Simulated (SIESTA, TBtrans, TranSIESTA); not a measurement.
# 1,5-pentanediamine between two Au chains: electron transport, part 2 of 3

The experiment to be met: break-junction conductances of alkanediamines with 2 to 8 carbon atoms on gold decay with β = 0.91 ± 0.03 per methylene group (Single-molecule circuits with well-defined molecular conductance (2006), arXiv cond-mat/0603281). Aim: the current through 1,5-pentanediamine between two Au chains as the bias grows, with the potential solved under bias. The current runs along the third cell vector; the first and last atoms are layers of the leads.

SIESTA 5.4.2, TranSIESTA 5.4.2 and TBtrans 5.4.2; PBE, numerical atomic orbitals (DZP), PseudoDojo norm-conserving files converted to PSML; Green functions with half-infinite leads (the session's first sound run).

So far, transmission at the Fermi level: step 4 (T(E) at 0 V) 1.9e-5; step 6 (bias 0.3 V) 1.4e-5; step 8 (bias 0.6 V) 1.4e-5.

### Step 9. The open system under bias, case first run, bias 0.9 V

This step: PBE, numerical atomic orbitals (DZP), PseudoDojo norm-conserving files converted to PSML; open system by non-equilibrium Green functions (TranSIESTA 5.4.2).

The bias moves on to 0.9 V from the last converged density.

Contents of DEV.fdf:

```
SystemLabel DEV
NumberOfAtoms 31
NumberOfSpecies 4
%block ChemicalSpeciesLabel
  1 79 Au
  2 7 N
  3 1 H
  4 6 C
%endblock ChemicalSpeciesLabel
LatticeConstant 1.0 Ang
%block LatticeVectors
  12.160075 0.000000 0.000000
  0.000000 10.490775 0.000000
  0.000000 0.000000 33.401805
%endblock LatticeVectors
AtomicCoordinatesFormat Ang
%block AtomicCoordinatesAndAtomicSpecies
  6.080037 5.245387 1.300000 1
  6.080037 5.245387 3.900000 1
  6.080037 5.245387 6.500000 1
  6.080037 5.245387 9.100000 1
  6.080037 5.245387 11.700000 1
  5.633902 4.728641 13.590512 2
  5.396603 3.737201 13.598647 3
  4.782231 5.220479 13.859626 3
  7.587269 4.454035 14.276833 3
  6.914059 6.059380 14.566836 3
  6.679093 4.989540 14.573938 4
  6.001036 3.481909 15.967857 3
  6.240575 4.552751 15.971406 4
  5.325998 5.087172 16.257825 3
  8.250242 4.292446 16.721582 3
  7.335055 4.826270 17.005340 4
  7.573795 5.896791 17.012591 3
  6.662239 3.317446 18.395500 3
  6.900232 4.388684 18.405715 4
  5.982055 4.920465 18.685862 3
  8.910075 4.128955 19.172144 3
  7.993153 4.667154 19.436298 4
  8.227890 5.736757 19.456652 3
  7.553736 4.252048 20.762875 2
  7.367246 3.250000 20.766009 3
  8.307824 4.403597 21.431700 3
  6.080037 5.245387 21.701805 1
  6.080037 5.245387 24.301805 1
  6.080037 5.245387 26.901805 1
  6.080037 5.245387 29.501805 1
  6.080037 5.245387 32.101805 1
%endblock AtomicCoordinatesAndAtomicSpecies
XC.Functional GGA
XC.Authors PBE
PAO.BasisSize DZP
PAO.EnergyShift 0.01 Ry
PAO.SplitNorm 0.15
Mesh.Cutoff 300 Ry
ElectronicTemperature 300 K
Spin non-polarized
MaxSCFIterations 120
SCF.MustConverge true
SCF.DM.Tolerance 0.002
SCF.H.Tolerance 0.03 eV
TS.SCF.DM.Tolerance 0.0001
TS.SCF.H.Tolerance 3.675e-04 Ry
SCF.Mixer.Method Pulay
SCF.Mixer.Weight 0.1
SCF.Mixer.History 4
WriteMullikenPop 1
%block kgrid.MonkhorstPack
  1 0 0 0.0
  0 1 0 0.0
  0 0 5 0.0
%endblock kgrid.MonkhorstPack
%block TS.Elecs
  Left
  Right
%endblock TS.Elecs
%block TS.Elec.Left
  HS ELEC.TSHS
  DM-init bulk
  chemical-potential Left
  semi-inf-direction -A3
  electrode-position 1
  bulk true
  Eta 0.0001 eV
  Out-of-core true
  tbt.Out-of-core false
%endblock TS.Elec.Left
%block TS.Elec.Right
  HS ELEC.TSHS
  DM-init bulk
  chemical-potential Right
  semi-inf-direction +A3
  electrode-position end -1
  bulk true
  Eta 0.0001 eV
  Out-of-core true
  tbt.Out-of-core false
%endblock TS.Elec.Right
%block TS.ChemPots
  Left
  Right
%endblock TS.ChemPots
%block TS.ChemPot.Left
  mu V/2
  contour.eq
    begin
      C-Left
      T-Left
    end
%endblock TS.ChemPot.Left
%block TS.Contour.C-Left
  part circle
  from -130.0 eV + V/2 to -10 kT + V/2
  points 40
  method g-legendre
%endblock TS.Contour.C-Left
%block TS.Contour.T-Left
  part tail
  from prev to inf
  points 10
  method g-fermi
%endblock TS.Contour.T-Left
%block TS.ChemPot.Right
  mu -V/2
  contour.eq
    begin
      C-Right
      T-Right
    end
%endblock TS.ChemPot.Right
%block TS.Contour.C-Right
  part circle
  from -130.0 eV - V/2 to -10 kT - V/2
  points 40
  method g-legendre
%endblock TS.Contour.C-Right
%block TS.Contour.T-Right
  part tail
  from prev to inf
  points 10
  method g-fermi
%endblock TS.Contour.T-Right
TS.Elecs.Neglect.Principal true
TS.Contours.Eq.Pole 2.5 eV
%block TS.Contours.nEq
  neq
%endblock TS.Contours.nEq
%block TS.Contour.nEq.neq
  part line
  from -|V|/2 - 5 kT to |V|/2 + 5 kT
  delta 0.02 eV
  method mid-rule
%endblock TS.Contour.nEq.neq
SaveElectrostaticPotential true
DM.UseSaveDM true
SolutionMethod transiesta
TS.Voltage 0.9 eV
TS.SCF.dQ.Converge false
TS.Contours.nEq.Eta 0.005 eV
```

The run is started by

```sh
$ OMP_NUM_THREADS=1 mpirun -n 4 siesta DEV.fdf > main.scf0.9.out
```

Run time: 14 s. Hardware: 4 MPI ranks of Arm Neoverse V2, shared host; peak memory 1.4 GiB.

Electrostatic, mean over the points within 1.5 Å of the atoms' projections. Table of potential energy less that at 0 V, bias 0.9 V by z:

z (Å), potential energy less that at 0 V, bias 0.9 V (eV) and a bar from the least value:
```
        0      0.450 ##############################
        1      0.440 ##############################
        2      0.430 #############################
        3      0.420 #############################
        4      0.410 #############################
        5      0.402 ############################
        6      0.396 ############################
        7      0.394 ############################
        8      0.390 ############################
        9      0.390 ############################
       10      0.381 ############################
       11      0.349 ###########################
       12      0.299 #########################
       13      0.241 #######################
       14      0.174 #####################
       15      0.109 ###################
       16      0.035 ################
       17     -0.025 ##############
       18     -0.100 ############
       19     -0.169 #########
       20     -0.246 #######
       21     -0.316 ####
       22     -0.356 ###
       23     -0.379 ##
       24     -0.387 ##
       25     -0.393 ##
       26     -0.399 ##
       27     -0.400 ##
       28     -0.404 #
       29     -0.411 #
       30     -0.419 #
       31     -0.429 #
       32     -0.438 
       33     -0.448
```

The open region is not held to a fixed charge; it ends 0.28 electron under neutrality, which is much: levels can be shifted.

### Step 10. Transmission and current under bias, case first run, bias 0.9 V

This step: PBE, numerical atomic orbitals (DZP), PseudoDojo norm-conserving files converted to PSML; open system by non-equilibrium Green functions (TBtrans 5.4.2).

Contents of TBT.fdf:

```
TS.Voltage 0.9 eV
%block TBT.k
  1 0 0 0.0
  0 1 0 0.0
  0 0 1 0.0
%endblock TBT.k
%block TBT.Contour.line
  from -2.0125 eV to 2.0125 eV
  delta 0.025 eV
  method mid-rule
%endblock TBT.Contour.line
TBT.T.Bulk true
TBT.DOS.Gf true
TBT.T.Eig 3
TBT.Elecs.Eta 0.0001 eV
TBT.DOS.A true
TBT.Current.Orb true
%include DEV.fdf
```

The run is started by

```sh
$ OMP_NUM_THREADS=1 mpirun -n 4 tbtrans TBT.fdf > main.tbt0.9.out
```

Wall time 1.8 s (4 MPI ranks); peak memory 0.23 GiB.

One spin; bias 0.9 V. Transmission against energy, zero at the mean Fermi level:

```csv
energy (eV),transmission
-2.000,3.5e-4
-1.900,4.7e-4
-1.800,3.1e-4
-1.700,2.3e-4
-1.600,8.1e-5
-1.500,2.1e-5
-1.400,4.3e-5
-1.300,3.5e-5
-1.200,3.0e-5
-1.100,2.5e-5
-1.000,2.1e-5
-0.900,1.8e-5
-0.800,1.6e-5
-0.700,1.5e-5
-0.600,1.5e-5
-0.500,1.3e-5
-0.400,1.4e-5
-0.300,1.4e-5
-0.200,1.4e-5
-0.100,1.3e-5
0.000,1.2e-5
0.100,1.0e-5
0.200,7.9e-6
0.300,5.1e-6
0.400,4.1e-6
0.500,3.2e-6
0.600,2.1e-6
0.700,1.1e-6
0.800,3.4e-7
0.900,1.2e-8
1.000,1.6e-7
1.100,8.7e-7
1.200,2.3e-6
1.300,4.5e-6
1.400,7.7e-6
1.500,1.2e-5
1.600,1.8e-5
1.700,2.6e-5
1.800,3.7e-5
1.900,5.1e-5
2.000,7.0e-5
```

The current is 0.731 nA for both spins, so I/V is 1.0e-5 G0. TBtrans prints one spin, half of that. By hand: Landauer's sum over the window from -0.45 to 0.45 eV: T at five even points is 1.4e-5, 1.4e-5, 1.2e-5, 7.2e-6, 3.6e-6, Simpson's rule gives a mean of 1.1e-5, and I ≈ 77.48 µS × 1.1e-5 × 0.9 V = 0.738 nA, with sharp Fermi edges.

### Step 11. Transmission and current under bias, case first run, bias 1.2 V

The self-consistent run for this step, of the same form as before, is left out; it ended after 8 cycles with 0.28 electron out of balance.

Edit TBT.fdf of step 10 so:

```diff
@@ -1,2 +1,2 @@
-TS.Voltage 0.9 eV
+TS.Voltage 1.2 eV
 %block TBT.k
```

The run is started by

```sh
$ OMP_NUM_THREADS=1 mpirun -n 4 tbtrans TBT.fdf > main.tbt1.2.out
```

It took 1.8 s on 4 MPI ranks; peak memory 0.25 GiB.

One spin; bias 1.2 V. Table of transmission by energy, zero at the mean Fermi level:

```csv
energy (eV),transmission
-2.000,2.8e-4
-1.900,2.2e-4
-1.800,1.8e-4
-1.775,5.5e-4
-1.700,1.4e-4
-1.600,1.4e-4
-1.500,8.2e-5
-1.400,4.1e-5
-1.300,2.9e-5
-1.200,2.4e-5
-1.100,2.1e-5
-1.000,1.8e-5
-0.900,1.5e-5
-0.800,1.4e-5
-0.700,1.2e-5
-0.600,1.3e-5
-0.500,1.5e-5
-0.400,1.5e-5
-0.300,1.4e-5
-0.200,1.3e-5
-0.100,1.1e-5
0.000,9.6e-6
0.100,7.9e-6
0.200,6.2e-6
0.300,4.5e-6
0.400,2.8e-6
0.500,8.2e-7
0.600,2.0e-7
0.700,1.6e-8
0.800,8.4e-8
0.900,5.7e-7
1.000,1.6e-6
1.100,3.3e-6
1.200,5.9e-6
1.300,9.4e-6
1.400,1.4e-5
1.500,2.1e-5
1.600,2.9e-5
1.700,4.0e-5
1.800,5.4e-5
1.900,7.3e-5
2.000,9.6e-5
```

The current is 0.822 nA for both spins, so I/V is 8.8e-6 G0. TBtrans prints one spin, half of that.

### Step 12. Current against voltage, case first run

This step: PBE, numerical atomic orbitals (DZP), PseudoDojo norm-conserving files converted to PSML; open system by non-equilibrium Green functions (SIESTA post-processed).

The currents of all voltages are gathered, beside the estimate that a fixed zero-bias T(E) would give.

Table of current through one cell, both spins by bias:

```csv
bias (V),self-consistent (nA),from the zero-bias transmission (nA)
0.000,0,0
0.300,0.358,0.419
0.600,0.599,0.823
0.900,0.731,1.22
1.200,0.822,1.60
```

### Step 13. The open system under bias, case bias reversed, bias -0.3 V

This step: PBE, numerical atomic orbitals (DZP), PseudoDojo norm-conserving files converted to PSML; open system by non-equilibrium Green functions (TranSIESTA 5.4.2).

The bias is reversed, starting again from a zero-bias density: -0.3 V.

Edit DEV.fdf of step 9 so:

```diff
@@ -156,3 +156,3 @@
 SolutionMethod transiesta
-TS.Voltage 0.9 eV
+TS.Voltage -0.3 eV
 TS.SCF.dQ.Converge false
```

The run is started by

```sh
$ OMP_NUM_THREADS=1 mpirun -n 4 siesta DEV.fdf > reverse.scf-0.3.out
```

Run time: 13 s. Hardware: 4 MPI ranks; peak memory 1.4 GiB.

Electrostatic, mean over the points within 1.5 Å of the atoms' projections. Potential energy less that at 0 V, bias -0.3 V against z:

```csv
z (Å),"potential energy less that at 0 V, bias -0.3 V (eV)"
0,-0.150
2,-0.143
4,-0.137
6,-0.132
8,-0.130
10,-0.128
12,-0.0996
14,-0.0581
16,-0.0117
18,0.0335
20,0.0821
22,0.119
24,0.129
26,0.133
28,0.135
30,0.140
32,0.146
```

The open region is not held to a fixed charge; it ends 0.28 electron under neutrality, which is much: levels can be shifted.

### Step 14. Transmission and current under bias, case bias reversed, bias -0.3 V

This step: PBE, numerical atomic orbitals (DZP), PseudoDojo norm-conserving files converted to PSML; open system by non-equilibrium Green functions (TBtrans 5.4.2).

Edit TBT.fdf of step 11 so:

```diff
@@ -1,2 +1,2 @@
-TS.Voltage 1.2 eV
+TS.Voltage -0.3 eV
 %block TBT.k
```

The run is started by

```sh
$ OMP_NUM_THREADS=1 mpirun -n 4 tbtrans TBT.fdf > reverse.tbt-0.3.out
```

Elapsed: 1.8 s, on 4 MPI ranks; peak memory 0.25 GiB.

One spin; bias -0.3 V. Transmission against energy, zero at the mean Fermi level:

energy (eV), transmission and a bar:
```
   -2.000    0.00053 ##############################
   -1.900    0.00026 ###############
   -1.800    0.00019 ###########
   -1.700    0.00016 #########
   -1.600    0.00014 ########
   -1.500    0.00012 #######
   -1.400    0.00010 ######
   -1.300    0.00009 #####
   -1.200    0.00008 #####
   -1.100    0.00007 ####
   -1.000    0.00005 ###
   -0.900    0.00003 #
   -0.875    0.00004 ##
   -0.800    0.00004 ##
   -0.700    0.00003 ##
   -0.600    0.00002 #
   -0.500    0.00002 #
   -0.400    0.00002 #
   -0.300    0.00001 #
   -0.200    0.00001 #
   -0.100    0.00001 #
    0.000    0.00002 #
    0.100    0.00002 #
    0.200    0.00002 #
    0.275    0.00002 #
    0.300    0.00002 #
    0.400    0.00002 #
    0.500    0.00002 #
    0.600    0.00002 #
    0.700    0.00002 #
    0.800    0.00001 #
    0.900    0.00001 #
    1.000    0.00001 
    1.100    0.00001 
    1.200    0.00000 
    1.300    0.00000 
    1.400    0.00000 
    1.500    0.00000 
    1.600    0.00000 
    1.700    0.00000 
    1.800    0.00000 
    1.900    0.00001 
    2.000    0.00001 #
```

The current is -0.411 nA for both spins, so I/V is 1.8e-5 G0. TBtrans prints one spin, half of that. By hand: Landauer's sum over the window from -0.15 to 0.15 eV: T at five even points is 1.3e-5, 1.5e-5, 1.7e-5, 2.0e-5, 2.3e-5, Simpson's rule gives a mean of 1.8e-5, and I ≈ 77.48 µS × 1.8e-5 × -0.3 V = -0.409 nA, with sharp Fermi edges.

### Step 15. Transmission and current under bias, case bias reversed, bias -0.6 V

Edit TBT.fdf of step 14 so:

```diff
@@ -1,2 +1,2 @@
-TS.Voltage -0.3 eV
+TS.Voltage -0.6 eV
 %block TBT.k
```

The run is started by

```sh
$ OMP_NUM_THREADS=1 mpirun -n 4 tbtrans TBT.fdf > reverse.tbt-0.6.out
```

Run time: 1.8 s. Hardware: 4 MPI ranks; peak memory 0.25 GiB.

One spin; bias -0.6 V. Table of transmission by energy, zero at the mean Fermi level:

```csv
energy (eV),transmission
-2.000,3.8e-4
-1.800,2.5e-4
-1.600,1.8e-4
-1.400,1.4e-4
-1.200,1.1e-4
-1.000,7.0e-5
-0.900,7.9e-5
-0.800,3.6e-5
-0.725,3.7e-5
-0.600,2.8e-5
-0.400,1.8e-5
-0.200,1.4e-5
0.000,1.6e-5
0.200,2.1e-5
0.400,2.6e-5
0.600,2.3e-5
0.800,1.8e-5
1.000,1.2e-5
1.200,6.6e-6
1.400,2.5e-6
1.600,2.4e-7
1.800,5.7e-7
2.000,4.9e-6
```

The current is -0.812 nA for both spins, so I/V is 1.7e-5 G0. TBtrans prints one spin, half of that.

### Step 16. Self-consistent junction under bias, case bias reversed, bias -0.9 V

This step: PBE, numerical atomic orbitals (DZP), PseudoDojo norm-conserving files converted to PSML; open system by non-equilibrium Green functions (TranSIESTA 5.4.2).

The bias moves on to -0.9 V from the last converged density.

Edit DEV.fdf of step 13 so:

```diff
@@ -156,3 +156,3 @@
 SolutionMethod transiesta
-TS.Voltage -0.3 eV
+TS.Voltage -0.9 eV
 TS.SCF.dQ.Converge false
```

The run is started by

```sh
$ OMP_NUM_THREADS=1 mpirun -n 4 siesta DEV.fdf > reverse.scf-0.9.out
```

It took 14 s on 4 MPI ranks; peak memory 1.4 GiB.

Electrostatic, mean over the points within 1.5 Å of the atoms' projections. Potential energy less that at 0 V, bias -0.9 V against z:

z (Å), potential energy less that at 0 V, bias -0.9 V (eV) and a bar from the least value:
```
        0     -0.450 
        1     -0.440 
        2     -0.430 #
        3     -0.420 #
        4     -0.411 #
        5     -0.402 ##
        6     -0.396 ##
        7     -0.394 ##
        8     -0.391 ##
        9     -0.393 ##
       10     -0.384 ##
       11     -0.350 ###
       12     -0.298 #####
       13     -0.240 #######
       14     -0.174 #########
       15     -0.108 ###########
       16     -0.035 ##############
       17      0.026 ################
       18      0.101 ##################
       19      0.170 #####################
       20      0.247 #######################
       21      0.317 ##########################
       22      0.356 ###########################
       23      0.379 ############################
       24      0.386 ############################
       25      0.392 ############################
       26      0.399 ############################
       27      0.401 ############################
       28      0.405 #############################
       29      0.411 #############################
       30      0.420 #############################
       31      0.429 #############################
       32      0.438 ##############################
       33      0.448 ##############################
```

The open region is not held to a fixed charge; it ends 0.28 electron under neutrality, which is much: levels can be shifted.

(Continued in part 3 of 3.)

[Logs are printed without paths, hosts, clocks, repeated set-up lines and the standing remarks that a program may print on its own settings, such as how far it seeks lower states.]

[Hosts, paths, dates, database ids (printed as entryN), source tags and the programs' standing remarks are cut or masked in the printed files.]
